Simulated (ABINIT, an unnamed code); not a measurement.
# A GW chain in ABINIT: SrCl2 (Fm-3m), part 3 of 3

Wanted: ground state, empty states, screening and self-energy for SrCl2 (Fm-3m).

ABINIT 10.8.3.22 (patched build); PBE and many-body steps on it, plane waves. Known limits of the many-body steps: not at the basis limit; no spin-orbit coupling; coarse k mesh.

So far. Step 4 (Empty states on the mesh, 2×2×2 mesh, 163 bands): On this mesh the gap is 5.343 eV. Step 5 (Screening, 2×2×2 mesh, 149 bands, screening to 176.9 eV): Local fields lower ε∞ by 15 %. On a Γ-centred mesh this coarse the value itself is usually too large, while a short band sum pulls it down.

## 6. Self-energy, 2×2×2 mesh, 149 bands, screening to 176.9 eV

The self-energy is evaluated for the states that the input lists, and the levels follow from it, in one-shot runs by the linearised quasiparticle equation.

This step: G0W0 on PBE, plane waves, norm-conserving pseudopotentials.

The input, run.abi:

```
acell 3*1.0 Angstrom
rprim 
  -0.000000000000 3.488350000000 3.488350000000
  3.488350000000 0.000000000000 3.488350000000
  3.488350000000 3.488350000000 -0.000000000000
ntypat 2
znucl 38 17
natom 3
typat 1 2 2
xred 
  0.000000000000 0.000000000000 0.000000000000
  0.250000000000 0.250000000000 0.250000000000
  0.750000000000 0.750000000000 0.750000000000
pp_dirpath "pseudos"
pseudos "Sr.upf, Cl.upf"
ecut 28
ngkpt 2 2 2
nshiftk 1
shiftk 0 0 0
kptopt 1
chksymbreak 0
istwfk *1
occopt 1
irdwfk 1
optdriver 4
nband 149
gwcalctyp 0
ecutsigx 28
symsigma 1
nkptgw 2
kptgw 
  0.5000000000 0.5000000000 0.0000000000
  0.0000000000 0.0000000000 0.0000000000
bdgw 
  10 14
  10 15
ecuteps 6.5
irdscr 1
ppmodel 1
indata_prefix "in"
outdata_prefix "out"
tmpdata_prefix "tmp"
```

On the command line:

```console
> abinit run.abi > log
```

Numbers of over 12 decimals in the logs are rounded to 6 here.

The log of the run:

```text
.Version 10.8.3.22 of ABINIT. v10.8.2 released Aug 2026.

 Symmetries : space group Fm -3 m (#225); Bravais cF (face-center cubic)
[... echo of the input left out ...]
== DATASET  1 ==================================================================
-   mpi_nproc: 1, omp_nthreads: -1 (-1 if OMP is not activated)

--- !DatasetInfo
iteration_state: {dtset: 1, }
dimensions: {natom: 3, nkpt: 3, mband: 149, nsppol: 1, nspinor: 1, nspden: 1, mpw: 4088, }
cutoff_energies: {ecut:  28.0, pawecutdg:  -1.0, }
electrons: {nelect:   2.40000000E+01, charge:   0.00000000E+00, occopt:   1.00000000E+00, tsmear:   1.00000000E-02, }

 SIGMA: Calculation of the GW corrections

 Based on a program developped by R.W. Godby, V. Olevano, G. Onida, and L. Reining.
 Incorporated in ABINIT by V. Olevano, G.-M. Rignanese, and M. Torrent.
.Using double precision arithmetic ; gwpc =  8

[... cell and pseudopotentials left out ...]
--------------------------------------------------------------------------------

 ==== K-mesh for the wavefunctions ====
 Number of points in the irreducible wedge :     3
[... list of points left out ...]
 Together with 48 symmetry operations and time-reversal symmetry
 yields     8 points in the full Brillouin Zone.

 ==== Q-mesh for screening function ====
 Number of points in the irreducible wedge :     3
[... list of points left out ...]
 Together with 48 symmetry operations and time-reversal symmetry
 yields     8 points in the full Brillouin Zone.

 vcoul_init : cutoff-mode = AUXILIARY_FUNCTION
 q-points for optical limit:   1
     1)      0.000010    0.000020    0.000030
 setmesh: FFT mesh size selected  =    45x   45x   45
          total number of points  =        91125

 Number of electrons calculated from density =   24.0000; Expected =   24.0000
 average of density, n =  0.041891
 r_s =    1.7862
 omega_plasma =   19.7432 [eV]

 === KS Band Gaps ===
  >>>> For spin  1
   Minimum direct gap =   5.5119 [eV], located at k-point      :   0.5000  0.5000  0.0000
   Fundamental gap    =   5.3429 [eV], Top of valence bands at :   0.5000  0.5000  0.0000
                                       Bottom of conduction at :   0.0000  0.0000  0.0000
 SIGMA fundamental parameters:
 PLASMON POLE MODEL  1
 number of plane-waves for SigmaX                 4015
 number of plane-waves for SigmaC and W            459
 number of plane-waves for wavefunctions          4015
 number of bands                                   149
 number of independent spin polarizations            1
 number of spinorial components                      1
 number of k-points in IBZ                           3
 number of q-points in IBZ                           3
 number of symmetry operations                      48
 number of k-points in BZ                            8
 number of q-points in BZ                            8
 number of frequencies for dSigma/dE                 9
 frequency step for dSigma/dE [eV]                0.25
 number of omega for Sigma on real axis              0
 max omega for Sigma on real axis  [eV]           0.00
 zcut for avoiding poles [eV]                     0.10

 EPSILON^-1 parameters (SCR file):
 dimension of the eps^-1 matrix on file            459
 dimension of the eps^-1 matrix used               459
 number of plane-waves for wavefunctions          4015
 number of bands                                   149
 number of q-points in IBZ                           3
 number of frequencies                               2
 number of real frequencies                          1
 number of imag frequencies                          1

 matrix elements of self-energy operator (all in [eV])

 Perturbative Calculation

--- !SelfEnergy_ee
iteration_state: {dtset: 1, }
kpoint     : [   0.500,    0.500,    0.000, ]
spin       : 1
KS_gap     :    5.512
QP_gap     :    7.892
Delta_QP_KS:    2.380
data: !SigmaeeData |
     Band     E0 <VxcDFT>   SigX SigC(E0)      Z dSigC/dE  Sig(E)    E-E0       E
       10   1.271 -14.390 -18.136   2.127   0.808  -0.238 -15.698  -1.308  -0.036
       11   1.271 -14.390 -18.136   2.127   0.808  -0.238 -15.698  -1.308  -0.036
       12   1.668 -14.805 -18.519   2.122   0.807  -0.239 -16.090  -1.285   0.383
       13   7.179  -8.452  -4.054  -3.126   0.861  -0.162  -7.357   1.096   8.275
       14   8.722 -11.003  -5.545  -3.495   0.850  -0.176  -9.334   1.669  10.391

--- !SelfEnergy_ee
iteration_state: {dtset: 1, }
kpoint     : [   0.000,    0.000,    0.000, ]
spin       : 1
KS_gap     :    5.677
QP_gap     :    7.768
Delta_QP_KS:    2.091
data: !SigmaeeData |
     Band     E0 <VxcDFT>   SigX SigC(E0)      Z dSigC/dE  Sig(E)    E-E0       E
       10   1.333 -14.472 -18.305   2.171   0.807  -0.239 -15.813  -1.341  -0.007
       11   1.333 -14.472 -18.305   2.171   0.807  -0.239 -15.813  -1.341  -0.007
       12   1.333 -14.472 -18.305   2.171   0.807  -0.239 -15.813  -1.341  -0.007
       13   7.010  -7.720  -3.616  -3.232   0.861  -0.162  -6.970   0.750   7.761
       14   7.776  -9.730  -4.691  -3.314   0.856  -0.168  -8.253   1.476   9.252
       15   7.776  -9.730  -4.691  -3.314   0.856  -0.168  -8.253   1.476   9.252

== END DATASET(S) ==============================================================
================================================================================

 -outvars: echo values of variables after computation  --------
           etotal      0.0000000000E+00
            nband         149
             nkpt           3
          spgroup         225
 [... the other variables as echoed above ...]

 Calculation completed.
```

This step gave:

* G0W0 gap on the points computed: 7.378 eV
* starting gap on the mesh: 5.343 eV
* k of the valence top: 0.5, 0.5, 0
* k of the conduction bottom: 0, 0, 0
* Z at the valence top: 0.807
* Z at the conduction bottom: 0.861
* least direct G0W0 gap on the computed points: 7.768 eV

The gap on the mesh goes from 5.34 eV to 7.38 eV, a correction of +2.04 eV.

Limits: finite bands, cutoff and mesh; no spin-orbit coupling; coarse k mesh. v1 is the top filled band, c1 the lowest empty one. The levels before and after the correction (eV, zero at the valence-band top of each column):

|  | conduction bottom | valence top |
| --- | --- | --- |
| Kohn-Sham | 5.34 | 0.00 |
| G0W0 | 7.38 | 0.00 |

|  | level | energy (eV) |
| --- | --- | --- |
| Kohn-Sham | (0.5 0.5 0) v3-v2 | -0.396 |
| Kohn-Sham | (0.5 0.5 0) v1 | 0.000 |
| Kohn-Sham | (0.5 0.5 0) c1 | 5.512 |
| Kohn-Sham | (0.5 0.5 0) c2 | 7.054 |
| Kohn-Sham | Γ v3-v1 | -0.334 |
| Kohn-Sham | Γ c1 | 5.343 |
| Kohn-Sham | Γ c2-c3 | 6.108 |
| G0W0 | (0.5 0.5 0) v3-v2 | -0.419 |
| G0W0 | (0.5 0.5 0) v1 | 0.000 |
| G0W0 | (0.5 0.5 0) c1 | 7.892 |
| G0W0 | (0.5 0.5 0) c2 | 10.008 |
| G0W0 | Γ v3-v1 | -0.390 |
| G0W0 | Γ c1 | 7.378 |
| G0W0 | Γ c2-c3 | 8.869 |

## 8. Results

```json
{"PBE gap": "5.34 eV, indirect", "G0W0 gap on the mesh": "7.38 eV", "GW settings": "2×2×2 mesh, 149 bands, screening to 176.9 eV, Godby-Needs plasmon pole", "known limits": "not at the basis limit; no spin-orbit coupling; coarse k mesh"}
```

In words: G0W0 moves the gap on the mesh from 5.34 eV to 7.38 eV (+2.04 eV), with Z of 0.81 and 0.86 at the edges. Local fields lower the RPA ε∞ on this mesh from 3.37 to 2.87; a Γ-centred mesh this coarse tends to raise both, most where the direct gap is narrow, while a short band sum lowers them. Only 2 of the mesh's irreducible points were corrected, so a valley elsewhere could overtake. Bands and cutoff are finite, so the gap is not at the basis limit. The miss can reach some tenths of an eV and take either sign; the mesh is an error of its own. In the G0W0 run levels were corrected at 2 k points alone, so a gap called «on the mesh» is the least over those, and an edge elsewhere would be missed. The 2×2×2 mesh is coarse for this cell, which bears on the long-range parts of exchange and screening. The many-body steps are scalar-relativistic: spin-orbit coupling is not in them.

[Paths, hosts, dates, memory and timing lines, banners, echoed tables and standing remarks are left out of the program output.]

[Logs are printed without paths, hosts, clocks, repeated set-up lines and the standing remarks that a program may print on its own settings, such as how far it seeks lower states.]

[Runs of the session that timed out or met a known fault of the program may be left out.]

[Hosts, paths, dates, database ids (printed as entryN), source tags and the programs' standing remarks are cut or masked in the printed files.]

[G0W0 gaps are taken among the corrected bands and points alone; a level outside them can change the order at an edge.]

[Where the unnamed code stands beside ABINIT at settings called matched, ABINIT's density can come from a denser mesh and the files from another edition; pairs whose starting gaps differed by over 0.03 eV were left out, so agreement reads better than it is.]
